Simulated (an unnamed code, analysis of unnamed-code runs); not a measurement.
# Does Sr_La go to the (110) surface of La2O3?

How does the energy of Sr_La change with depth under the (110) face of La2O3? Model: a cell of 120 host atoms with 1 La taken out and 1 Sr put in, a symmetric slab with vacuum.

Method: plane-wave PAW DFT, PBE; a slab with vacuum, neutral defects, in the unnamed code.

Report form: the programs' logs are mostly left out.

In doubt: warnings of the run leave room for a lower electronic state (unnamed code), so energies may not be the lowest and differences between runs may mislead.

**1. Starting point**

The cell holds 120 atoms: 47 La, 72 O and 1 Sr. Cell: a = 12.224 Å, b = 13.617 Å, c = 23.000 Å, α = 90.0°, β = 90.0°, γ = 90.0°. It derives from La2O3 (space group P-3m1), repeated 2×2×1. Vacuum lies along c. Nearest the centre at fractional (0.374, 0.661, 0.710): Sr39 at 0.00 Å, O58 at 2.25 Å, O55 at 2.35 Å, O57 at 2.39 Å, O120 at 2.50 Å, O119 at 2.52 Å, La102 at 3.65 Å, La41 at 3.71 Å.

The cell's shortest repeat is 12.2 Å.

**2. The clean slab**

The slab is cut stoichiometric, symmetric and without a dipole, at the in-plane lattice of the database's bulk structure, and all its atoms relax. Miller indices refer to pymatgen's conventional standard cell, whose axes can be ordered otherwise than in the space-group symbol.

Contents of slab/input.yaml:

```yaml
crystal:
  lattice:
    - [6.111954, 0.0, 0.0]
    - [0.0, 6.808307, 0.0]
    - [0.0, 0.0, 23.0]
  atoms:
    - { symbol: La, position: [0.7537643, 0.3333333, 0.3718225] }
    - { symbol: La, position: [0.7537643, 0.8333333, 0.2863708] }
    - { symbol: La, position: [0.2462357, 0.6666667, 0.3718225] }
    - { symbol: La, position: [0.2462357, 0.1666667, 0.2863708] }
    - { symbol: La, position: [0.7537643, 0.3333333, 0.5427258] }
    - { symbol: La, position: [0.7537643, 0.8333333, 0.4572742] }
    - { symbol: La, position: [0.2462357, 0.6666667, 0.5427258] }
    - { symbol: La, position: [0.2462357, 0.1666667, 0.4572742] }
[... 18 atom lines left out ...]
    - { symbol: O, position: [0.6458907, 0.6666667, 0.7136292] }
    - { symbol: O, position: [0.6458907, 0.1666667, 0.6281775] }
    - { symbol: O, position: [0.0, 0.5, 0.6281775] }
    - { symbol: O, position: [0.0, 0.0, 0.7136292] }
basis:
  ecutwfc: 420
  xc_grid: 2
hamiltonian:
  xc: pbe
  pseudopotentials: { kind: paw, paw: { folder: soft_1 } }
kpoints:
  mp_grid: { grid: [2, 2, 1] }
scf:
  occupations: { method: fermi_dirac, width: 0.01 }
  max_iter: 100
relax:
  f_tol: 0.01
  max_steps: 100
  random_displacement: { amplitude: 0.03, seed: 8812 }
output:
  forces: true
  eigenvalues: true
```

On the command line:

```
dft run input.yaml --threads 32 --pin off --max-ram 84787MiB --backend cuda --events-out ev --progress --plain --runs-dir out --max-vram 78GiB
```

It took 4.9 s on 1 × NVIDIA GB200 with 32 threads of Arm Neoverse V2, shared host; peak memory 1 GiB; 20 s of CPU time.

Step by step:

| step | energy less that of the first step (eV) | largest force component (eV/Å) |
| --- | --- | --- |
| 1 | 0.0000 | 1.5452 |
| 2 | -1.4212 | 0.9303 |
| 3 | -1.8812 | 0.4361 |
| 4 | -1.9408 | 0.1466 |
| 5 | -1.9573 | 0.0403 |
| 6 | -1.9581 | 0.0142 |
| 7 | -1.9582 | 0.0028 |

The atoms that moved most (Å, from the sites as typed, ahead of the random displacement, the mean shift of all atoms taken out):

```
atom      dx      dy      dz  length
 O17  -0.115   0.159   0.381   0.428
 O30  -0.117   0.157  -0.381   0.428
 O18  -0.003  -0.034  -0.260   0.263
 O29  -0.007  -0.037   0.259   0.262
La10   0.030  -0.019   0.161   0.165
 La1   0.032  -0.017  -0.160   0.164
 La4   0.140  -0.061   0.016   0.154
La11   0.139  -0.063  -0.015   0.153
```

Final coordinates:

```xyz
30
Lattice="6.1120 0.0000 0.0000 0.0000 6.8083 0.0000 0.0000 0.0000 23.0000" Properties=species:S:1:pos:R:3
La    4.6341    2.2498    8.3934
La    4.5687    5.5957    6.6794
La    1.4693    4.5454    8.4619
La    1.6406    1.0715    6.6033
La    4.5856    2.2567   12.4391
La    4.5860    5.6614   10.5646
La    1.5144    4.5766   12.4527
La    1.5148    1.1730   10.5489
La    4.5672    2.1891   16.3226
La    4.6326    5.6515   14.6101
La    1.6393    4.4733   16.3999
La    1.4677    1.1390   14.5395
O     2.1668    2.1893    8.4672
O     2.2297    5.6987    6.5076
O     3.8832    4.5757    8.5698
O     3.9061    1.0735    6.4681
O    -0.1198    3.5603    6.9685
O    -0.0076   -0.0365    8.2929
O     2.1450    2.3053   12.4734
O     2.1452    5.7099   10.5292
O     3.9678    4.5439   12.5060
O     3.9684    1.1401   10.4965
O     0.0266    3.4235   10.5625
O     0.0266    0.0189   12.4402
O     2.2278    2.2928   16.4938
O     2.1650    5.5907   14.5360
O     3.9043    4.4756   16.5358
O     3.8812    1.1686   14.4323
O    -0.0115    3.3646   14.7087
O    -0.1216    0.1545   16.0340
```

With the common shift taken out, atoms move by up to 0.43 Å from the bulk-cut sites, and by up to 0.38 Å along the normal.

On a dense mesh the slab's energy differs by 1 meV an atom, so the sampling is kept; the layers are compared at one sampling, where most of this error should cancel, which was not tested.

**3. Does the supercell reconstruct?**

The clean supercell is relaxed from displaced atoms, since a reconstruction that only the larger cell allows would otherwise be counted to the defect.

Contents of pristine.relax/input.yaml:

```yaml
crystal:
  lattice:
    - [12.223908, 0.0, 0.0]
    - [0.0, 13.616614, 0.0]
    - [0.0, 0.0, 23.0]
  atoms:
    - { symbol: La, position: [0.37910202, 0.16522439, 0.36492781] }
    - { symbol: La, position: [0.37375078, 0.41094294, 0.29040724] }
    - { symbol: La, position: [0.12019715, 0.3338102, 0.36791103] }
    - { symbol: La, position: [0.13421258, 0.07869075, 0.28710007] }
[... 110 atom lines left out ...]
    - { symbol: O, position: [0.68224793, 0.66837845, 0.71711854] }
    - { symbol: O, position: [0.67711574, 0.91058003, 0.63199578] }
    - { symbol: O, position: [0.81940222, 0.82869008, 0.71894635] }
    - { symbol: O, position: [0.81751093, 0.58582005, 0.62749228] }
    - { symbol: O, position: [0.49906237, 0.74709662, 0.63950842] }
    - { symbol: O, position: [0.49005398, 0.51134974, 0.69712813] }
basis:
  ecutwfc: 420
  xc_grid: 2
hamiltonian:
  xc: pbe
  pseudopotentials: { kind: paw, paw: { folder: soft_1 } }
kpoints:
  mp_grid: { grid: [1, 1, 1] }
scf:
  occupations: { method: fermi_dirac, width: 0.01 }
  max_iter: 80
output:
  forces: true
relax:
  f_tol: 0.015
  max_steps: 80
  random_displacement: { amplitude: 0.05, seed: 8821 }
```

Wall time 6 s (1 × NVIDIA GB200 with 32 threads); peak memory 1.5 GiB.

Atoms end at most 0.02 Å from the small cell's positions, so the small cell's structure is at least a local minimum.

**4. The defect, layer by layer**

Each layer's defect is relaxed from random displacements. Layer 1 is shown in full.

Contents of layer1_M1.relax/input.yaml:

```yaml
crystal:
  lattice:
    - [12.223908, 0.0, 0.0]
    - [0.0, 13.616614, 0.0]
    - [0.0, 0.0, 23.0]
  atoms:
    - { symbol: La, position: [0.3789574, 0.16510166, 0.36507583] }
    - { symbol: La, position: [0.37421321, 0.41072962, 0.29048322] }
[... 3 atom lines left out ...]
    - { symbol: La, position: [0.37514784, 0.41603576, 0.4592394] }
    - { symbol: La, position: [0.12385418, 0.33645166, 0.54133267] }
[... 2 atom lines left out ...]
    - { symbol: La, position: [0.37897452, 0.41500219, 0.63509336] }
    - { symbol: La, position: [0.13442171, 0.32831047, 0.71313963] }
[... 9 atom lines left out ...]
    - { symbol: O, position: [0.32430194, 0.33394299, 0.54358808] }
[... 4 atom lines left out ...]
    - { symbol: O, position: [0.177096, 0.41051388, 0.6320654] }
    - { symbol: O, position: [0.31988768, 0.32854715, 0.71885162] }
    - { symbol: O, position: [0.31757719, 0.0857875, 0.62748842] }
[... 6 atom lines left out ...]
    - { symbol: La, position: [0.37510036, 0.66593583, 0.54085574] }
[... 1 atom line left out ...]
    - { symbol: La, position: [0.12380821, 0.83627282, 0.54143474] }
    - { symbol: La, position: [0.12388151, 0.58640966, 0.45866637] }
    - { symbol: Sr, position: [0.3739207, 0.66061659, 0.7096259] }
    - { symbol: La, position: [0.37888447, 0.91501347, 0.63512181] }
    - { symbol: La, position: [0.13430711, 0.82813055, 0.71306602] }
    - { symbol: La, position: [0.12006188, 0.58361819, 0.63225401] }
[... 6 atom lines left out ...]
    - { symbol: O, position: [0.17528065, 0.66944619, 0.5424026] }
[... 1 atom line left out ...]
    - { symbol: O, position: [0.32433281, 0.83386073, 0.543659] }
    - { symbol: O, position: [0.32440399, 0.58395218, 0.45644439] }
[... 1 atom line left out ...]
    - { symbol: O, position: [0.00236269, 0.50143523, 0.54087771] }
    - { symbol: O, position: [0.18270109, 0.66810082, 0.71724497] }
    - { symbol: O, position: [0.17697291, 0.91061175, 0.6320806] }
    - { symbol: O, position: [0.31971329, 0.82840789, 0.71878992] }
    - { symbol: O, position: [0.31758449, 0.58578712, 0.62744907] }
    - { symbol: O, position: [-0.00059716, 0.7470768, 0.63988135] }
    - { symbol: O, position: [-0.01002969, 0.5115374, 0.69722703] }
[... 6 atom lines left out ...]
    - { symbol: La, position: [0.62397204, 0.33595193, 0.54149231] }
[... 3 atom lines left out ...]
    - { symbol: La, position: [0.63372565, 0.32885197, 0.71303527] }
[... 12 atom lines left out ...]
    - { symbol: O, position: [0.50220414, 0.00145942, 0.54073991] }
[... 1 atom line left out ...]
    - { symbol: O, position: [0.6771695, 0.41059551, 0.63195259] }
[... 2 atom lines left out ...]
    - { symbol: O, position: [0.498738, 0.24709056, 0.63894736] }
    - { symbol: O, position: [0.49036965, 0.01091651, 0.69701294] }
[... 6 atom lines left out ...]
    - { symbol: La, position: [0.62400401, 0.83592829, 0.54141102] }
    - { symbol: La, position: [0.6240523, 0.58593308, 0.45863486] }
    - { symbol: La, position: [0.87339637, 0.66086964, 0.70975435] }
[... 1 atom line left out ...]
    - { symbol: La, position: [0.63388425, 0.82878422, 0.71288536] }
    - { symbol: La, position: [0.62015885, 0.58364108, 0.63204996] }
[... 6 atom lines left out ...]
    - { symbol: O, position: [0.67577588, 0.66915707, 0.54221968] }
[... 3 atom lines left out ...]
    - { symbol: O, position: [0.50224695, 0.75145992, 0.4593234] }
    - { symbol: O, position: [0.50220487, 0.50137767, 0.54071085] }
    - { symbol: O, position: [0.68195356, 0.66856576, 0.71698918] }
    - { symbol: O, position: [0.67728992, 0.91064482, 0.63183168] }
    - { symbol: O, position: [0.81918698, 0.82880703, 0.71888599] }
    - { symbol: O, position: [0.81759362, 0.58585121, 0.6275112] }
    - { symbol: O, position: [0.49910127, 0.74708001, 0.63910689] }
    - { symbol: O, position: [0.49033433, 0.51109067, 0.69704973] }
basis:
  ecutwfc: 420
  xc_grid: 2
hamiltonian:
  xc: pbe
  pseudopotentials: { kind: paw, paw: { folder: soft_1 } }
kpoints:
  mp_grid: { grid: [1, 1, 1] }
magnetization:
  spin_polarized: true
  initial_magnetization: 1
  spin_locking: { lock_magnetization: hard }
scf:
  occupations: { method: fermi_dirac, width: 0.01 }
  max_iter: 100
output:
  forces: true
relax:
  f_tol: 0.03
  max_steps: 90
  random_displacement: { amplitude: 0.05, seed: 8813 }
```

Elapsed: 48 s, on 1 × NVIDIA GB200 with 32 threads; peak memory 2.1 GiB; 2.8 min of CPU time.

The steps of the relaxation:

| step | energy less that of the first step (eV) | largest force component (eV/Å) |
| --- | --- | --- |
| 1 | 0.0000 | 1.2556 |
| 2 | 0.8201 | 1.9899 |
| 3 | -1.2525 | 0.3573 |
| 4 | -1.4121 | 0.2197 |
| 5 | -1.4932 | 0.2270 |
| 6 | -1.5352 | 0.1639 |
| 7 | -1.5356 | 0.1919 |
| 8 | -1.5673 | 0.0930 |
| 9 | -1.5747 | 0.1249 |
| 10 | -1.5882 | 0.1024 |
| 11 | -1.5908 | 0.2443 |
| 12 | -1.6130 | 0.0987 |
| 13 | -1.6227 | 0.0805 |
| 14 | -1.6296 | 0.1030 |
| 15 | -1.6372 | 0.0443 |
| 16 | -1.6410 | 0.0805 |
| 17 | -1.6442 | 0.0388 |
| 18 | -1.6467 | 0.0369 |
| 19 | -1.6483 | 0.0229 |

Relaxation step 2 was tried and not accepted.

The atoms that moved most (Å, from the sites as typed, ahead of the random displacement, the mean shift of all atoms taken out):

```csv
atom,dx,dy,dz,length
O120,0.264,-0.352,-0.004,0.440
O30,0.187,-0.248,-0.002,0.311
La41,-0.186,0.231,-0.052,0.301
O55,0.079,0.208,0.115,0.250
O119,0.130,0.150,-0.117,0.230
Sr39,0.167,-0.019,0.108,0.200
La42,0.102,0.107,0.112,0.185
La71,-0.035,0.149,-0.074,0.170
```

Neighbours of Sr39 at the end:

```
 atom  distance (Å)
  O58         2.327
  O55         2.455
  O57         2.465
 O119         2.730
 O120         2.844
 O115         3.503
La102         3.563
 La42         3.747
La101         3.788
 La10         3.806
```

All relaxations:

```
layer  depth (Å)  moment (μB)    outcome  structures computed  largest displacement from the input (Å)  time
    1       0.22            1  converged                   19                                     0.44  48 s
    2       1.93            1  converged                   12                                     0.18  39 s
    3       4.10            1  converged                   10                                     0.15  71 s
```

The relaxation ends 14 meV an atom lower than the displaced start, with a largest force component of 0.023 eV/Å.

**5. Energies and states**

Single points on the relaxed structures give the energies, all at one sampling, and show where the defect's states lie.

Contents of layer1_M1.point.pbe/input.yaml:

```yaml
crystal:
  lattice:
    - [12.223908, 0.0, 0.0]
    - [0.0, 13.616614, 0.0]
    - [0.0, 0.0, 23.0]
  atoms:
    - { symbol: La, position: [0.37771187, 0.16431069, 0.36425274] }
    - { symbol: La, position: [0.37296929, 0.4109365, 0.29135576] }
[... 36 atom lines left out ...]
    - { symbol: Sr, position: [0.38749207, 0.65969794, 0.71446632] }
[... 15 atom lines left out ...]
    - { symbol: O, position: [0.1890487, 0.68384449, 0.72238225] }
[... 1 atom line left out ...]
    - { symbol: O, position: [0.31240835, 0.82749224, 0.7194846] }
    - { symbol: O, position: [0.32636431, 0.58448832, 0.62960997] }
[... 60 atom lines left out ...]
    - { symbol: O, position: [0.50966091, 0.75854826, 0.63417664] }
    - { symbol: O, position: [0.51186841, 0.48571356, 0.6970227] }
basis:
  ecutwfc: 420
  xc_grid: 2
hamiltonian:
  xc: pbe
  pseudopotentials: { kind: paw, paw: { folder: soft_1 } }
kpoints:
  mp_grid: { grid: [1, 1, 1] }
magnetization:
  spin_polarized: true
  initial_magnetization: 1
  spin_locking: { lock_magnetization: hard }
scf:
  occupations: { method: fermi_dirac, width: 0.01 }
  max_iter: 80
output:
  forces: true
  eigenvalues: true
  eigenstates: { localisation: true }
  populations: true
checkpoint:
  write: "../layer1_M1.point.pbe.run"
  compress: false
  write_wavefunctions: false
  write_every: 100000
```

Run time: 6.5 s. Hardware: 1 × NVIDIA GB200 with 32 threads; peak memory 2.5 GiB.

States next to the filling edge at the first k-point, on the run's own zero (eigenstates.tsv). The participation number counts the atoms that a state is spread over, of 120; bands count from 0.

```csv
spin,band,energy (eV),occupation,participation,largest share on,share
down,473,2.947,1.00,29.1,O107,0.10
down,474,2.961,1.00,11.1,O17,0.22
down,475,2.967,1.00,10.7,O107,0.21
down,476,3.002,1.00,15.4,O17,0.14
down,477,3.021,1.00,15.9,O120,0.13
down,478,3.041,1.00,14.8,O47,0.13
down,479,3.618,0.00,3.0,O55,0.41
down,480,5.806,0.00,36.9,La4,0.05
down,481,5.885,0.00,33.0,La11,0.08
down,482,6.304,0.00,17.4,La94,0.09
down,483,6.356,0.00,14.8,La11,0.12
up,474,2.943,1.00,22.2,O77,0.13
up,475,2.961,1.00,11.0,O17,0.22
up,476,2.967,1.00,10.5,O107,0.21
up,477,2.999,1.00,18.2,O120,0.14
up,478,3.002,1.00,16.9,O17,0.13
up,479,3.041,1.00,14.6,O47,0.13
up,480,5.806,0.00,37.1,La4,0.05
up,481,5.885,0.00,33.2,La11,0.08
up,482,6.304,0.00,17.4,La94,0.09
up,483,6.356,0.00,14.8,La11,0.12
up,484,6.543,0.00,16.2,La64,0.12
```

Under PBE, periodic cell with vacuum at the zone centre alone, the highest filled state is spin down, spread over 15 of 120 atoms, and the lowest empty one, 0.58 eV above it, is spin down, spread over 3 of 120 atoms.

The largest moments in the atoms' spheres: O55 0.43, O57 0.43, O60 0.04, O90 0.03, O84 0.01, O59 0.00 μB.

Against the clean slab and La (dhcp) and Sr (fcc):

| layer | depth (Å) | total moment (μB) | formation energy (eV) | against the deepest layer (eV) |
| --- | --- | --- | --- | --- |
| 1 | 0.22 | 1 | 3.07 | -0.33 |
| 2 | 1.93 | 1 | 3.54 | 0.14 |
| 3 | 4.10 | 1 | 3.40 | 0.00 |

**6. Outcome**

```json
{
  "highest less deepest of the layers obtained (PBE)": "-0.33 eV",
  "layer of the lowest energy (PBE)": "1"
}
```

In words: Under PBE Sr_La is 0.33 eV lower in layer 1 than in layer 3, 4.1 Å down, so it segregates to the surface. At 600 K the Boltzmann factor between the best layer and the deepest is about 577 a site, entropy of vibration left out. The two deepest layers differ by 0.14 eV, so it has not levelled off: the slab is too thin, or the sites are unlike. The clean slab's gap at this sampling is 2.74 eV. Limits: neutral states alone; one site a layer, which need not be the same crystallographic site in every layer, at most four layers; one defect on one side of the slab, 12.2 Å from its images and with no dipole correction; the deepest layer of so thin a slab is not yet bulk, and the thickness was not varied; the in-plane lattice is the database's, not relaxed here; no adsorbates, no temperature.

[Logs are printed without paths, hosts, clocks, repeated set-up lines and the standing remarks that a program may print on its own settings, such as how far it seeks lower states.]

[Hosts, paths, dates, database ids (printed as entryN), source tags and the programs' standing remarks are cut or masked in the printed files.]

[Maps of the electrostatic potential energy from the unnamed code leave out the sawtooth potential of an applied field or a dipole correction, so their vacuum need not be flat.]
